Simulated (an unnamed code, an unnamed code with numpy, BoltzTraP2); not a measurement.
# Calculated records

### MgO: polar coupling, polarons and model mobilities

The structure is hexagonal, space group P6_3/mmc (No. 194). The conventional cell has a = 3.494 Å, b = 3.494 Å, c = 4.194 Å, α = 90.00°, β = 90.00°, γ = 120.00°. Nearest to Mg lie 5 O at 2.02 to 2.10 Å. Nearest to O lie 5 Mg at 2.02 to 2.10 Å. Farther neighbours and most contacts between anions are not listed.

```yaml
method: DFT PBEsol, scalar-relativistic, plane waves, PAW
program: the unnamed code and the unnamed code with numpy post-processing
settings_of_one_run: cutoff 420 eV, 9×9×6 k-mesh, fixed occupations
cost: 3 runs, 2.2 min in all on 2 threads of Arm Neoverse N1, shared host (the runs of this entry)
notes: The continuum model cannot tell whether a carrier traps itself on a few atoms, as holes do in many halides and oxides. Two models stand side by side: the polaron model dresses the carrier and counts polar modes alone, while the relaxation-time model keeps the bare mass and adds acoustic and impurity scattering, so their mobilities need not agree. Hellwarth’s formula also reads low where kT is well under the phonon energy, by about 3kT/2ħω. These are closed-form models on parabolic, isotropic bands, good for trends. They leave out intervalley, optical deformation and piezoelectric scattering, so where polar coupling is weak the mobilities can be several times too high, for holes up to ten times. Semilocal functionals usually give gaps that are too small, and light masses that are too light along with them.
electron_polaron: α = 1.41, binding 123 meV, Hellwarth mobility (polar modes) 101 cm²/Vs at 300 K
hole_polaron: α = 2.61, binding 230 meV, Hellwarth mobility (polar modes) 16.5 cm²/Vs at 300 K
electron_mobility_model_300_k_1e17_cm_minus3: 295 cm²/Vs
hole_mobility_model_300_k_1e17_cm_minus3: 68.8 cm²/Vs
electron_hydrogenic_level: 88.2 meV, effective-mass donor or acceptor, conductivity mass and static constant
electron_bohr_radius: 11.2 Å
froehlich_estimate_of_the_gap_shift: -341 meV, zero-point, weak-coupling estimate
```

The relaxation-time mobilities include in-scattering, computed again from the inputs after a first pass without it. Both carriers couple with intermediate strength, and form large polarons of raised mass.

[Launcher and loader lines and one remark on files are left out of these logs.]

[Logs are printed without paths, hosts, clocks, repeated set-up lines and the standing remarks that a program may print on its own settings, such as how far it seeks lower states.]

[Hosts, paths, dates, database ids (printed as entryN), source tags and the programs' standing remarks are cut or masked in the printed files.]
